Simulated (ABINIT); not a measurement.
# CsBH4 (F-43m): G0W0 with and without spin-orbit coupling, part 2 of 2

Wanted: the effect of spin-orbit coupling on the quasiparticle gap of CsBH4 (F-43m).

ABINIT 10.8.3; PBEsol and many-body steps on it, plane waves. Known limits of the many-body steps: not at the basis limit; screening head approximate; no spin-orbit coupling in some runs; coarse k mesh.

So far. Step 4 (Scalar-relativistic): The gap on the mesh goes from 5.56 eV to 8.06 eV, a correction of +2.50 eV. Step 5 (Empty states on the mesh, 2×2×2 mesh, 122 bands): On this mesh the gap is 5.518 eV.

## Step 7: With spin-orbit coupling

This step: G0W0 on PBEsol with spin-orbit coupling, plane waves, norm-conserving pseudopotentials.

The input, run.abi:

```
acell 3*1.0 Angstrom
rprim 
  0.000000000000 3.665985860000 3.665985860000
  3.665985860000 0.000000000000 3.665985860000
  3.665985860000 3.665985860000 0.000000000000
ntypat 3
znucl 55 5 1
natom 6
typat 1 2 3 3 3 3
xred 
  0.000000000000 0.000000000000 0.000000000000
  0.500000000000 0.500000000000 0.500000000000
  0.596621622500 0.596621622500 0.596621622500
  0.210135132500 0.596621622500 0.596621622500
  0.596621622500 0.596621622500 0.210135132500
  0.596621622500 0.210135132500 0.596621622500
pp_dirpath "pseudos"
pseudos "Cs.upf, B.upf, H.upf"
ecut 34
nspinor 2
ngkpt 2 2 2
nshiftk 1
shiftk 0 0 0
kptopt 1
chksymbreak 0
istwfk *1
occopt 1
irdwfk 1
optdriver 4
nband 112
gwcalctyp 0
ecutsigx 34
symsigma 0
nkptgw 2
kptgw 
  0.5000000000 0.5000000000 0.0000000000
  0.0000000000 0.0000000000 0.0000000000
bdgw 
  13 20
  13 22
ecuteps 3.6
irdscr 1
ppmodel 1
indata_prefix "in"
outdata_prefix "out"
tmpdata_prefix "tmp"
```

Started as:

```bash
$ OMP_NUM_THREADS=1 mpirun -n 4 abinit run.abi > log
```

Numbers of over 12 decimals in the logs are rounded to 6 here.

What it wrote:

```text
.Version 10.8.3 of ABINIT. v10.8.2 released Aug 2026.

 Symmetries : space group F-4 3 m (#216); Bravais cF (face-center cubic)
[... echo of the input left out ...]
== DATASET  1 ==================================================================
-   mpi_nproc: 4, omp_nthreads: 1 (-1 if OMP is not activated)

--- !DatasetInfo
iteration_state: {dtset: 1, }
dimensions: {natom: 6, nkpt: 3, mband: 112, nsppol: 1, nspinor: 2, nspden: 1, mpw: 6346, }
cutoff_energies: {ecut:  34.0, pawecutdg:  -1.0, }
electrons: {nelect:   1.60000000E+01, charge:   0.00000000E+00, occopt:   1.00000000E+00, tsmear:   1.00000000E-02, }

 SIGMA: Calculation of the GW corrections

 Based on a program developped by R.W. Godby, V. Olevano, G. Onida, and L. Reining.
 Incorporated in ABINIT by V. Olevano, G.-M. Rignanese, and M. Torrent.
.Using double precision arithmetic ; gwpc =  8

[... cell and pseudopotentials left out ...]
--------------------------------------------------------------------------------

 ==== K-mesh for the wavefunctions ====
 Number of points in the irreducible wedge :     3
[... list of points left out ...]
 Together with 24 symmetry operations and time-reversal symmetry
 yields     8 points in the full Brillouin Zone.

 ==== Q-mesh for screening function ====
 Number of points in the irreducible wedge :     3
[... list of points left out ...]
 Together with 24 symmetry operations and time-reversal symmetry
 yields     8 points in the full Brillouin Zone.

 vcoul_init : cutoff-mode = AUXILIARY_FUNCTION
 q-points for optical limit:   1
     1)      0.000010    0.000020    0.000030
 setmesh: FFT mesh size selected  =    54x   54x   54
          total number of points  =       157464

 Number of electrons calculated from density =   16.0000; Expected =   16.0000
[...]
number of omega for Sigma on real axis              0
 max omega for Sigma on real axis  [eV]           0.00
 zcut for avoiding poles [eV]                     0.10

 EPSILON^-1 parameters (SCR file):
 dimension of the eps^-1 matrix on file            229
 dimension of the eps^-1 matrix used               229
 number of plane-waves for wavefunctions          6231
 number of bands                                   112
 number of q-points in IBZ                           3
 number of frequencies                               2
 number of real frequencies                          1
 number of imag frequencies                          1

 matrix elements of self-energy operator (all in [eV])

 Perturbative Calculation

--- !SelfEnergy_ee
iteration_state: {dtset: 1, }
kpoint     : [   0.500,    0.500,    0.000, ]
spin       : 1
KS_gap     :    5.518
QP_gap     :    8.013
Delta_QP_KS:    2.495
data: !SigmaeeData |
     Band     E0 <VxcDFT>   SigX SigC(E0)      Z dSigC/dE  Sig(E)    E-E0       E
       13  -1.799 -12.160 -15.934   2.257   0.815  -0.227 -13.396  -1.236  -3.035
       14  -1.799 -12.160 -15.934   2.257   0.815  -0.227 -13.396  -1.236  -3.035
       15  -1.748 -12.221 -15.976   2.251   0.815  -0.227 -13.447  -1.226  -2.974
[...]
--- !SelfEnergy_ee
iteration_state: {dtset: 1, }
kpoint     : [   0.000,    0.000,    0.000, ]
spin       : 1
KS_gap     :    5.960
QP_gap     :    8.528
Delta_QP_KS:    2.567
data: !SigmaeeData |
     Band     E0 <VxcDFT>   SigX SigC(E0)      Z dSigC/dE  Sig(E)    E-E0       E
[...]
21   5.095  -7.402  -3.204  -2.398   0.867  -0.153  -5.842   1.560   6.655
       22   5.095  -7.402  -3.204  -2.399   0.867  -0.153  -5.842   1.560   6.655

== END DATASET(S) ==============================================================
================================================================================

 -outvars: echo values of variables after computation  --------
           etotal      0.0000000000E+00
            nband         112
             nkpt           3
          spgroup         216
 [... the other variables as echoed above ...]

 Calculation completed.
```

Wall time 28 s (4 MPI ranks of Arm Neoverse V2, shared host); peak memory 1.3 GiB.

This step gave:

| Quantity | Value |
| --- | --- |
| G0W0 gap on the points computed | 8.013 eV |
| starting gap on the mesh | 5.518 eV |
| k of the valence top | 0.5, 0.5, 0 |
| k of the conduction bottom | 0.5, 0.5, 0 |
| Z at the valence top | 0.815 |
| Z at the conduction bottom | 0.872 |
| least direct G0W0 gap on the computed points | 8.013 eV |

Against G0W0 in ABINIT (2×2×2 mesh, 56 bands, screening to 98 eV, Godby-Needs plasmon pole), the gap moves by −0.048 eV.

## Step 8: Side by side

Times are wall times on 4 MPI ranks of Arm Neoverse V2, shared host, good to a factor of about two. A run's time includes the screening step that it read.

| run | mesh | bands | screening cutoff (eV) | DFT gap (eV) | gap on the mesh (eV) | direct (eV) | ε∞ used | time |
| --- | --- | --- | --- | --- | --- | --- | --- | --- |
| scalar-relativistic | 2×2×2 | 56 | 98 | 5.557 | 8.061 | 8.061 | 2.27 | 7.4 s |
| with spin-orbit coupling | 2×2×2 | 112 | 98 | 5.518 | 8.013 | 8.013 | 2.27 | 38 s |

## Step 9: Summary of results

```
scalar-relativistic      : 8.061 eV
with spin-orbit coupling : 8.013 eV
known limits             : not at the basis limit; screening head approximate; no spin-orbit coupling in some runs; coarse k mesh
```

What this shows: With spin-orbit coupling: −0.048 eV against scalar-relativistic, −0.039 eV of it in the start. Bands and cutoff are finite, so the gap is not at the basis limit. The miss can reach some tenths of an eV and take either sign; the mesh is an error of its own. In the G0W0 runs levels were corrected at 2 k points alone, so a gap called «on the mesh» is the least over those, and an edge elsewhere would be missed. The 2×2×2 mesh is coarse for this cell, which bears on the long-range parts of exchange and screening. The long-wavelength limit of the screening leaves out the non-local commutator, which shifts ε∞.

[Paths, hosts, dates, memory and timing lines, banners, echoed tables and standing remarks are left out of the program output.]

[Logs are printed without paths, hosts, clocks, repeated set-up lines and the standing remarks that a program may print on its own settings, such as how far it seeks lower states.]

[Runs of the session that timed out or met a known fault of the program may be left out.]

[Hosts, paths, dates, database ids (printed as entryN), source tags and the programs' standing remarks are cut or masked in the printed files.]

[G0W0 gaps are taken among the corrected bands and points alone; a level outside them can change the order at an edge.]

[Where the unnamed code stands beside ABINIT at settings called matched, ABINIT's density can come from a denser mesh and the files from another edition; pairs whose starting gaps differed by over 0.03 eV were left out, so agreement reads better than it is.]
